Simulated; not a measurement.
# Charge state 0 of H_i (bond centre, by O) in MgO (Fm-3m)

Wanted: the geometry of H_i (bond centre, by O) at charge 0 in MgO (Fm-3m), and the states that it brings. We take a cell of 54 host atoms with 1 H put in.

Calculated with an electronic-structure code; plane-wave PAW DFT, r2SCAN; relaxation and single points of a defect supercell.

## 1. The structure

The cell holds 55 atoms: 27 Mg, 27 O and 1 H. Its edges and angles: a = 8.919 Å, b = 8.919 Å, c = 8.919 Å, α = 60.0°, β = 60.0°, γ = 60.0°. It derives from MgO (space group Fm-3m). Nearest the centre at fractional (0.417, 0.583, 0.583): H55 at 0.00 Å, O28 at 1.05 Å, Mg35 at 1.05 Å, Mg51 at 2.35 Å, Mg47 at 2.35 Å, Mg29 at 2.35 Å, Mg33 at 2.35 Å, O12 at 2.35 Å.

Coordinates:

```xyz
55
Lattice="0.0000 6.3066 6.3066 6.3066 0.0000 6.3066 6.3066 6.3066 0.0000" Properties=species:S:1:pos:R:3 pbc="T T T"
Mg    0.0000    0.0000    0.0000
O     2.1022    2.1022    2.1022
Mg    2.1022    2.1022    0.0000
O     4.2044    4.2044    2.1022
Mg    4.2044    4.2044    0.0000
O     6.3066    6.3066    2.1022
Mg    2.1022    0.0000    2.1022
O     4.2044    2.1022    4.2044
Mg    4.2044    2.1022    2.1022
O     6.3066    4.2044    4.2044
Mg    6.3066    4.2044    2.1022
O     8.4088    6.3066    4.2044
Mg    4.2044    0.0000    4.2044
O     6.3066    2.1022    6.3066
Mg    6.3066    2.1022    4.2044
O     8.4088    4.2044    6.3066
Mg    8.4088    4.2044    4.2044
O    10.5110    6.3066    6.3066
Mg    0.0000    2.1022    2.1022
O     2.1022    4.2044    4.2044
Mg    2.1022    4.2044    2.1022
O     4.2044    6.3066    4.2044
Mg    4.2044    6.3066    2.1022
O     6.3066    8.4088    4.2044
Mg    2.1022    2.1022    4.2044
O     4.2044    4.2044    6.3066
Mg    4.2044    4.2044    4.2044
O     6.3066    6.3066    6.3066
Mg    6.3066    6.3066    4.2044
O     8.4088    8.4088    6.3066
Mg    4.2044    2.1022    6.3066
O     6.3066    4.2044    8.4088
Mg    6.3066    4.2044    6.3066
O     8.4088    6.3066    8.4088
Mg    8.4088    6.3066    6.3066
O    10.5110    8.4088    8.4088
Mg    0.0000    4.2044    4.2044
O     2.1022    6.3066    6.3066
Mg    2.1022    6.3066    4.2044
O     4.2044    8.4088    6.3066
Mg    4.2044    8.4088    4.2044
O     6.3066   10.5110    6.3066
Mg    2.1022    4.2044    6.3066
O     4.2044    6.3066    8.4088
Mg    4.2044    6.3066    6.3066
O     6.3066    8.4088    8.4088
Mg    6.3066    8.4088    6.3066
O     8.4088   10.5110    8.4088
Mg    4.2044    4.2044    8.4088
O     6.3066    6.3066   10.5110
Mg    6.3066    6.3066    8.4088
O     8.4088    8.4088   10.5110
Mg    8.4088    8.4088    8.4088
O    10.5110   10.5110   10.5110
H     7.3577    6.3066    6.3066
```

Screening for the image-charge correction: ε∞ = 3.23, ε0 = 10.09, from a response run on this crystal (DFPT, PBEsol) at that run's own cell.

The cell's shortest repeat is 8.9 Å.

The run is spin-polarised, with the moment locked to 1 μB.

## 2. Relaxing the atoms, r2SCAN

Random displacements of about 0.05 Å break the site symmetry at the start, so that the relaxation can reach a distorted minimum if there is one. Forces are taken at one point at (¼, ¼, ¼). The electron count is odd, so at least one spin is unpaired; this run locks the moment at 1 μB.

q0_M1.relax/input.yaml reads:

```yaml
crystal:
  lattice:
    - [0.0, 2.10219755, 2.10219755]
    - [2.10219755, 0.0, 2.10219755]
    - [2.10219755, 2.10219755, 0.0]
  atoms:
    - { symbol: Mg, position: [0.0, 0.0, 0.0] }
    - { symbol: O, position: [0.5, 0.5, 0.5] }
  supercell: [3, 3, 3]
  defects:
    - { interstitial: { symbol: H, position: [0.416667, 0.583333, 0.583333] } }
basis:
  ecutwfc: 500
  xc_grid: 2
hamiltonian:
  xc: r2scan
kpoints:
  mp_grid: { grid: [1, 1, 1], shift: [0.25, 0.25, 0.25] }
magnetization:
  spin_polarized: true
  initial_magnetization: 1
  spin_locking: { lock_magnetization: hard }
scf:
  occupations: { method: fixed }
  max_iter: 60
output:
  forces: true
  charged_corrections: { epsilon: 3.23, static_epsilon: 10.09 }
relax:
  f_tol: 0.02
  max_steps: 80
  random_displacement: { amplitude: 0.05, seed: 1612 }
checkpoint:
  write: "../q0_M1.relax.run"
  compress: false
  write_wavefunctions: true
  write_every: 100000
```

Started as:

```console
$ dft run input.yaml --threads 4 --pin off --max-ram 7536MiB --backend cpu --events-out ev --progress --plain --runs-dir out
```

Numbers of over 12 decimals in the logs are rounded to 6 here.

What it wrote:

```text
[... repeated set-up lines and file paths are left out, and long positions are rounded to six places ...]
Warning: This run holds its total moment fixed (magnetization.spin_locking.lock_magnetization: hard) and mixes its density by anderson or broyden (scf.mixing.algorithm, typed or taken by auto). [...]
Engine: dft, x86_64-unknown-linux-gnu
Pseudopotentials: kind: paw
Pseudopotential: Mg, paw, valence charge 10, recommended cutoff 500 eV (meta_gga), Mg.paw
Pseudopotential: O, paw, valence charge 6, recommended cutoff 500 eV (meta_gga), O.paw
Pseudopotential: H, paw, valence charge 1, recommended cutoff 500 eV (meta_gga), H.paw
Functional definition: r2SCAN
  parameter k0 = 0.174
  parameter k1 = 0.065
  parameter a1 = 4.9479
  exchange = r2scan_x(k0 = k0, k1 = k1, a1 = a1)
  correlation = r2scan_c
Crystal: 55 atoms, lattice volume = 501.666 Å³
Basis set: ecut = 500 eV, 12675 PW (Γ), exchange–correlation on 144×144×144 points (8 copies of the dense FFT grid, shifted against one another)
Bands: 272, of which v1, the nominal top of the filled ones, is band 217 counted from 1 (216 counted from 0)
Symmetry: 1 space group operations
k-points: 1
Non-local potential: Mg, projectors of the file, l = 0: 3, l = 1: 2, l = 2: 1
Non-local potential: O, projectors of the file, l = 0: 2, l = 1: 2, l = 2: 1
Non-local potential: H, projectors of the file, l = 0: 2, l = 1: 1
PAW form: soft (Blöchl's): semilocal exchange-correlation on the pseudo side does not see the compensation charge
PAW frozen core: Mg, regenerated for the run's functional (the file was generated under x = pbe(κ = 0.804, μ = 0.219515), c = pbe(β = 0.066725))
PAW frozen core: O, regenerated for the run's functional (the file was generated under x = pbe(κ = 0.804, μ = 0.219515), c = pbe(β = 0.066725))
PAW one-centre angular grid: Mg, 302 points (default); XC on 224 Gauss nodes
PAW one-centre angular grid: O, 302 points (default); XC on 160 Gauss nodes
PAW one-centre angular grid: H, 302 points (default); XC on 160 Gauss nodes
Initial density: superposition of atomic densities (chi_scale 0.1, normalization cell, long waves kept (reshape's long-wave potential 0.05 eV rms))
Starting moments: Σ|m| = 1 μB on 55 of 55 sites
Initial wavefunctions: pseudopotential atomic-orbital guess
Functional: x = r2scan, c = r2scan; τ floored in thin density (d = 2e-4 eV/Å³)
SCF iter   1: F=—  HF=-67448.466024 eV  |F-HF|=—  |Δ(HF+E_count)|=         —  Δρ=4.27e-2 (↑3.86e-2 ↓4.27e-2)  dr2=1.86e1  dr2_τ=5.54e-1  dr2_m=4.08e-2  M=1.000 μB ∫|m|=1.001 μB  β_m=1.20  ethr=3.10e-3  ⟨swp⟩=4.0  Hψ=1616  notcnv=0  defer=106
preconditioner: auto → Resta (q_TF=auto, 2.662 Å⁻¹)  ε∞=3.0  [insulator: Δε(μ)=1.464 eV  Ē_g=17.138 eV  n_scr=168 (ndim 8)  ℏωp=24.3 eV  f_vac=0.000  ε∞_Penn≈3.0]
spin=Collinear: Resta preconditioning applied to the charge; magnetization (m = ρ↑ − ρ↓) channel mixes plain (no charge-response kernel on spin).
SCF iter   2: F=—  HF=-67453.651846 eV  |F-HF|=—  |Δ(HF+E_count)|=    5.19e0  Δρ=2.90e-2 (↑2.90e-2 ↓2.80e-2)  dr2=9.13e0  dr2_τ=1.04e-1  dr2_m=3.22e-2  M=1.000 μB ∫|m|=1.054 μB  β_m=1.20  ethr=3.10e-3  ⟨swp⟩=3.0  Hψ=1023  notcnv=0  defer=105  κ⁻¹=1.0e0(r=1)
SCF iter   3: F=—  HF=-67456.339299 eV  |F-HF|=—  |Δ(HF+E_count)|=    2.69e0  Δρ=1.33e-2 (↑1.24e-2 ↓1.33e-2)  dr2=2.09e0  dr2_τ=3.36e-2  dr2_m=5.60e-3  M=1.000 μB ∫|m|=1.093 μB  β_m=1.20  ethr=2.11e-3  ⟨swp⟩=3.0  Hψ=904  notcnv=0  defer=106  κ⁻¹=1.4e-1(r=2)
SCF iter   4: F=—  HF=-67457.474075 eV  |F-HF|=—  |Δ(HF+E_count)|=    1.13e0  Δρ=4.79e-3 (↑4.39e-3 ↓4.79e-3)  dr2=1.73e-1  dr2_τ=6.85e-3  dr2_m=1.51e-2  M=1.000 μB ∫|m|=1.077 μB  β_m=1.20  ethr=4.82e-4  ⟨swp⟩=2.5  Hψ=927  notcnv=0  defer=107  κ⁻¹=3.5e-2(r=3)
SCF iter   5: F=—  HF=-67457.641760 eV  |F-HF|=—  |Δ(HF+E_count)|=   1.68e-1  Δρ=3.08e-3 (↑3.08e-3 ↓2.64e-3)  dr2=7.89e-2  dr2_τ=1.62e-3  dr2_m=1.86e-3  M=1.000 μB ∫|m|=1.064 μB  β_m=1.20  ethr=3.99e-5  ⟨swp⟩=3.5  Hψ=958  notcnv=0  defer=107  κ⁻¹=3.8e-3(r=4)
SCF iter   6: F=—  HF=-67457.659426 eV  |F-HF|=—  |Δ(HF+E_count)|=   1.77e-2  Δρ=1.64e-3 (↑1.40e-3 ↓1.64e-3)  dr2=1.83e-2  dr2_τ=4.27e-4  dr2_m=9.69e-4  M=1.000 μB ∫|m|=1.062 μB  β_m=1.20  ethr=1.82e-5  ⟨swp⟩=3.5  Hψ=1038  notcnv=0  defer=107  κ⁻¹=1.8e-3(r=5)
SCF iter   7: F=—  HF=-67457.669821 eV  |F-HF|=—  |Δ(HF+E_count)|=   1.04e-2  Δρ=7.85e-4 (↑7.85e-4 ↓5.44e-4)  dr2=4.97e-3  dr2_τ=1.24e-4  dr2_m=4.23e-4  M=1.000 μB ∫|m|=1.061 μB  β_m=1.20  ethr=4.23e-6  ⟨swp⟩=2.0  Hψ=953  notcnv=0  defer=107  κ⁻¹=6.0e-4(r=6)
SCF iter   8: F=—  HF=-67457.673521 eV  |F-HF|=—  |Δ(HF+E_count)|=   3.70e-3  Δρ=2.59e-4 (↑2.59e-4 ↓2.41e-4)  dr2=5.96e-4  dr2_τ=1.84e-5  dr2_m=1.30e-5  M=1.000 μB ∫|m|=1.062 μB  β_m=1.20  ethr=1.15e-6  ⟨swp⟩=2.5  Hψ=944  notcnv=0  defer=107  κ⁻¹=3.0e-5(r=7)
SCF iter   9: F=—  HF=-67457.674339 eV  |F-HF|=—  |Δ(HF+E_count)|=   8.19e-4  Δρ=1.25e-4 (↑1.25e-4 ↓1.25e-4)  dr2=1.10e-4  dr2_τ=4.58e-6  dr2_m=1.35e-6  M=1.000 μB ∫|m|=1.062 μB  β_m=1.20  ethr=1.38e-7  ⟨swp⟩=2.0  Hψ=886  notcnv=0  defer=107  κ⁻¹=1.1e-5(r=8)
SCF iter  10: F=—  HF=-67457.674616 eV  |F-HF|=—  |Δ(HF+E_count)|=   2.77e-4  Δρ=4.38e-5 (↑4.38e-5 ↓3.85e-5)  dr2=1.47e-5  dr2_τ=4.77e-7  dr2_m=4.93e-7  M=1.000 μB ∫|m|=1.062 μB  β_m=1.20  ethr=2.54e-8  ⟨swp⟩=2.0  Hψ=883  notcnv=0  defer=107  κ⁻¹=1.9e-6(r=8)
SCF iter  11: F=-67457.674639 eV  HF=-67457.674634 eV  |F-HF|=4.43e-6  |Δ(HF+E_count)|=   1.87e-5  Δρ=1.96e-5 (↑1.96e-5 ↓1.92e-5)  dr2=3.92e-6  dr2_τ=1.03e-7  dr2_m=4.76e-8  M=1.000 μB ∫|m|=1.062 μB  ethr=2.31e-9  ⟨swp⟩=3.0  Hψ=1418  notcnv=0
SCF 1 converged in 11 iterations: F = -67457.674639 eV  dr2 = 3.92e-6
  greatest PAW one-centre occupation: 1.002 electrons in one spin orbital (limit 2), on the Mg atom at site 34 (counted from 0), in its partial waves of l = 1
relax step   1: F+E_penalty+E_count = -67457.67463881 eV  Δ(F+E_penalty+E_count) = +0.000e0 eV  max|allowed force component| = 2.611e1 eV/Å  Δτ_max = 0.0000 Å  (11 SCF iters, dr2 threshold 1.00e-5 eV, accepted)
[... the SCF cycles and remarks between the steps are left out from here to the last step ...]
relax step   2: F+E_penalty+E_count = -67461.64074014 eV  Δ(F+E_penalty+E_count) = -3.966e0 eV  max|allowed force component| = 1.469e1 eV/Å  Δτ_max = 0.1136 Å  (7 SCF iters, dr2 threshold 1.00e-4 eV, accepted)
relax step   3: F+E_penalty+E_count = -67464.65580523 eV  Δ(F+E_penalty+E_count) = -3.015e0 eV  max|allowed force component| = 3.198e0 eV/Å  Δτ_max = 0.1960 Å  (7 SCF iters, dr2 threshold 1.00e-4 eV, accepted)
[...]
relax step   8: F+E_penalty+E_count = -67465.55699329 eV  Δ(F+E_penalty+E_count) = -1.971e-1 eV  max|allowed force component| = 5.206e-1 eV/Å  Δτ_max = 0.1994 Å  (6 SCF iters, dr2 threshold 1.00e-4 eV, accepted)
relax step   9: F+E_penalty+E_count = -67465.69895170 eV  Δ(F+E_penalty+E_count) = -1.420e-1 eV  max|allowed force component| = 4.590e-1 eV/Å  Δτ_max = 0.1932 Å  (7 SCF iters, dr2 threshold 6.56e-5 eV, accepted)
relax step  10: F+E_penalty+E_count = -67465.79573895 eV  Δ(F+E_penalty+E_count) = -9.679e-2 eV  max|allowed force component| = 4.327e-1 eV/Å  Δτ_max = 0.2000 Å  (7 SCF iters, dr2 threshold 5.10e-5 eV, accepted)
relax step  11: F+E_penalty+E_count = -67465.55582625 eV  Δ(F+E_penalty+E_count) = +2.399e-1 eV  max|allowed force component| = 1.275e0 eV/Å  Δτ_max = 0.1986 Å  (8 SCF iters, dr2 threshold 1.00e-4 eV, rejected (line search))
relax step  12: F+E_penalty+E_count = -67465.85669838 eV  Δ(F+E_penalty+E_count) = -6.096e-2 eV  max|allowed force component| = 1.971e-1 eV/Å  Δτ_max = 0.0973 Å  (11 SCF iters, accepted)
relax step  13: F+E_penalty+E_count = -67465.89320622 eV  Δ(F+E_penalty+E_count) = -3.651e-2 eV  max|allowed force component| = 1.111e-1 eV/Å  Δτ_max = 0.0976 Å  (7 SCF iters, dr2 threshold 8.06e-6 eV, accepted)
relax step  14: F+E_penalty+E_count = -67465.91338225 eV  Δ(F+E_penalty+E_count) = -2.018e-2 eV  max|allowed force component| = 9.499e-3 eV/Å  Δτ_max = 0.1232 Å  (9 SCF iters, dr2 threshold 2.56e-6 eV, accepted)
iter 1 solved again at ethr=4.08e-11 eV; its pass at ethr=3.10e-3 eV (dr2=1.77e-7 eV) is discarded
SCF iter   1: F=—  HF=-67465.913382 eV  |F-HF|=—  |Δ(HF+E_count)|=         —  Δρ=4.94e-6 (↑4.59e-6 ↓4.94e-6)  dr2=1.77e-7  dr2_τ=3.83e-9  dr2_m=2.35e-9  M=1.000 μB ∫|m|=1.152 μB  β_m=1.20  ethr=4.08e-11  ⟨swp⟩=1.0  Hψ=1320  notcnv=0  defer=93
SCF iter   2: F=—  HF=-67465.913382 eV  |F-HF|=—  |Δ(HF+E_count)|=   1.26e-7  Δρ=3.55e-6 (↑3.55e-6 ↓3.49e-6)  dr2=1.03e-7  dr2_τ=1.84e-9  dr2_m=1.07e-10  M=1.000 μB ∫|m|=1.152 μB  β_m=1.20  ethr=4.08e-11  ⟨swp⟩=2.0  Hψ=661  notcnv=0  defer=93  κ⁻¹=1.0e0(r=1)
SCF iter   3: F=-67465.913382 eV  HF=-67465.913382 eV  |F-HF|=7.84e-9  |Δ(HF+E_count)|=   1.61e-7  Δρ=1.06e-6 (↑7.54e-7 ↓1.06e-6)  dr2=9.47e-9  dr2_τ=2.33e-10  dr2_m=6.98e-10  M=1.000 μB ∫|m|=1.152 μB  ethr=2.31e-11  ⟨swp⟩=3.5  Hψ=1419  notcnv=0
SCF 15 converged in 3 iterations: F = -67465.913382 eV  dr2 = 9.47e-9
relax step  15: F+E_penalty+E_count = -67465.91338230 eV  Δ(F+E_penalty+E_count) = -4.302e-8 eV  max|allowed force component| = 9.383e-3 eV/Å  Δτ_max = 0.0000 Å  (3 SCF iters, accepted)
NSCF: frozen V_eff on 1 k-points
the band table was solved once a step of the walk had ended and its energy, with any forces and stress, was formed, with the checks that follow a solve (2169 applications of the Hamiltonian). They found nothing against the state; [...]
iter 1 solved again at ethr=2.20e-12 eV; its pass at ethr=3.10e-3 eV (dr2=9.50e-9 eV) is discarded
SCF iter   1: F=—  HF=-67465.913382 eV  |F-HF|=—  |Δ(HF+E_count)|=         —  Δρ=1.06e-6 (↑7.53e-7 ↓1.06e-6)  dr2=9.48e-9  dr2_τ=2.33e-10  dr2_m=6.97e-10  M=1.000 μB ∫|m|=1.152 μB  β_m=1.20  ethr=2.20e-12  ⟨swp⟩=2.0  Hψ=1937  notcnv=0
SCF iter   2: F=-67465.913382 eV  HF=-67465.913382 eV  |F-HF|=3.64e-9  |Δ(HF+E_count)|=   5.52e-9  Δρ=6.09e-7 (↑6.09e-7 ↓5.99e-7)  dr2=4.99e-9  dr2_τ=6.53e-11  dr2_m=2.77e-11  M=1.000 μB ∫|m|=1.152 μB  ethr=2.19e-12  ⟨swp⟩=2.0  Hψ=985  notcnv=0
SCF 16 converged in 2 iterations: F = -67465.913382 eV  dr2 = 4.99e-9
NSCF: frozen V_eff on 1 k-points
the band table was solved once a step of the walk had ended and its energy, with any forces and stress, was formed, with the checks that follow a solve (1584 applications of the Hamiltonian). They found nothing against the state; [...]
SCF converged after 2 iterations
Stability not checked: this state was not tested for a lower state beside it, because the mixer in use, unlike msr1, does not test its closes by its own steps (another_mixer; see scf.mixing.algorithm and scf.lower_state_search)
Magnetization: 1.0000 μB (217.0000 up, 216.0000 down)
Absolute magnetization: 1.1510 μB (∫|ρ↑−ρ↓|, with the PAW one-centre terms)
Spin contamination: 0.0047 ħ² per cell (⟨S²⟩ above its minimum at these occupations)
Per-site moments (μB) at R_I (Å): [(-2.923754784258984e-5, 0.866392), (-0.000643192, 0.858622), (-2.3729411595129344e-5, 0.866442), [... 52 left out ...]
Free energy (F): -67465.913382 eV
Harris-Foulkes:  -67465.913382 eV  (|F-HF|=3.64e-9)
Internal energy: -67465.913382 eV  (E = F + TS)
E sigma→0 (E₀):  -67465.913382 eV
Fermi energy:    10.041829 (↑ 10.041829, ↓ 7.816288) eV
--- Per-component energies (eV) ---
  E_band       = -8380.646445
  E_kinetic    = 6956.520207
  E_local      = -43215.423130  (includes V_loc(G=0)·N_el)
  E_nonlocal   = 3851.309442
  E_hartree    = 14977.525388
  E_xc         = -2800.041484
  E_vxc        = -4040.683132  (∫ρ·V_xc dr)
  E_paw        = -12312.974708  (= ΣΔE_a)
  E_vpaw       = -2148.428221  (= ΣTr[D̂ρ^β])
  E_aug_tail   = 0.027406  (compensation charges beyond the density's cutoff)
  E_vtau       = 260.980127  (kinetic-family band-sum trace: ∫τ·v_τ [+ j·A + Jᵃ·Aᵃ] dr)
  E_ewald      = -34921.286479
  E_core_change = -1.570025  (= ΣΔE_core)
  E_smearing   = -0.000000  (= −TS)
  E_closure    = 0.000000  (closes the sum)
  Σ components = -67465.913382   (vs F -67465.913382, Δ=0.00e0)
--- Forces (eV/Å), atoms counted from 1 ---
  atom   1  Mg    -0.00051189    -0.00043858     0.00093383
  atom   2  O     -0.00171951     0.00123987    -0.00200870
  [... 9 atoms left out ...]
  atom  12  O     -0.00120294    -0.00208534    -0.00396824
  [... 3 atoms left out ...]
  atom  16  O     -0.00097132    -0.00104702    -0.00100186
  [... 11 atoms left out ...]
  atom  28  O      0.00538516     0.00594406    -0.00021362
  atom  29  Mg     0.00020079     0.00322803     0.00410216
  [... 3 atoms left out ...]
  atom  33  Mg    -0.00011776     0.00736922     0.00324839
  atom  34  O      0.00031181     0.00282830     0.00071839
  atom  35  Mg    -0.00446148    -0.00194583    -0.00135170
  [... 11 atoms left out ...]
  atom  47  Mg    -0.00252517    -0.00460706    -0.00461144
  [... 3 atoms left out ...]
  atom  51  Mg    -0.00273324    -0.00310843    -0.00636836
  [... 3 atoms left out ...]
  atom  55  H      0.00908613     0.00780837    -0.00962075
  max |Σ_I F_I| component: 2.88e-2 eV/Å
--- Band table (eV) ---
  k-point 0 ↑: bands = ["-67.2794", "-67.2779", "-67.2764", "-67.2704", [... 264 left out ...] "21.5771", "21.5800", "21.5869", "21.6565"]
  k-point 0 ↓: bands = ["-67.2794", "-67.2779", "-67.2765", "-67.2701", [... 264 left out ...] "21.6062", "21.6138", "21.6165", "21.6803"]
--- Relaxed structure (15 steps of the walk, 14 accepted, 0 SCFs on fresh bases) ---
  F+E_penalty+E_count = -67465.91338230 eV   max|allowed force component| = 9.383e-3 eV/Å
  atoms:
    - { symbol: Mg, position: [8.954716009939808e-5, 0.003177, -0.003076] }
    - { symbol: O, position: [0.166629, 0.169806, 0.163870] }
    [... 9 atoms left out ...]
    - { symbol: O, position: [0.153281, 0.507655, 0.834821] }
    [... 3 atoms left out ...]
    - { symbol: O, position: [0.166606, 0.836780, 0.496928] }
    [... 11 atoms left out ...]
    - { symbol: O, position: [0.504563, 0.507700, 0.483213] }
    - { symbol: Mg, position: [0.331645, 0.334791, 0.661948] }
    [... 3 atoms left out ...]
    - { symbol: Mg, position: [0.333737, 0.670460, 0.328728] }
    - { symbol: O, position: [0.499981, 0.836766, 0.496886] }
    - { symbol: Mg, position: [0.331461, 0.675548, 0.661760] }
    [... 11 atoms left out ...]
    - { symbol: Mg, position: [0.672395, 0.334601, 0.661813] }
    [... 3 atoms left out ...]
    - { symbol: Mg, position: [0.667286, 0.670426, 0.328719] }
    [... 3 atoms left out ...]
    - { symbol: H, position: [0.417446, 0.420599, 0.746267] }
```

Elapsed: 2.3 min, on 4 threads of Intel Xeon 6975P-C (Granite Rapids), shared host; peak memory 2.6 GiB; 9 min of CPU time.

The steps of the relaxation:

```csv
step,energy less that of the first step (eV),largest force component (eV/Å)
1,0.0000,26.1138
2,-3.9661,14.6920
3,-6.9812,3.1983
4,-7.4286,1.0953
5,-7.4966,0.7737
6,-7.5864,0.8946
7,-7.6852,1.0583
8,-7.8824,0.5206
9,-8.0243,0.4590
10,-8.1211,0.4327
11,-7.8812,1.2748
12,-8.1821,0.1971
13,-8.2186,0.1111
14,-8.2387,0.0095
15,-8.2387,0.0094
```

Relaxation step 11 was tried and not accepted.

The atoms that moved most (Å, from the sites as typed, ahead of the random displacement):

```
atom      dx      dy      dz  length
 H55   0.000   1.032  -1.023   1.453
 O28  -0.058  -0.078   0.076   0.123
 O30   0.059   0.040   0.078   0.106
 O12   0.056  -0.076  -0.038   0.102
 O24  -0.056   0.037  -0.038   0.077
Mg35   0.024  -0.043   0.043   0.065
Mg47  -0.024   0.005   0.043   0.049
Mg29  -0.022  -0.041  -0.003   0.047
```

The largest force component ends at 0.0094 eV/Å, within the tolerance of 0.02 eV/Å. The energy fell by 8.24 eV, counted from the randomly displaced start.

Neighbours of H55 at the end:

| atom | distance (Å) |
| --- | --- |
| Mg35 | 1.857 |
| Mg47 | 1.857 |
| Mg25 | 1.863 |
| Mg29 | 1.864 |
| O28 | 1.916 |
| O30 | 1.918 |
| O12 | 1.924 |
| O24 | 1.924 |

(Part 1 of 2 ends here.)

[Logs are printed without paths, hosts, clocks, repeated set-up lines and the standing remarks that a program may print on its own settings, such as how far it seeks lower states.]

[Hosts, paths, dates, database ids (printed as entryN), source tags and the programs' standing remarks are cut or masked in the printed files.]

[A defect's name tells the site on which it was built; relaxed atoms can leave that site.]

[For some hosts the program warned that the k-mesh of the response run may be too coarse for force constants and the static dielectric constant; such warnings are not shown here.]
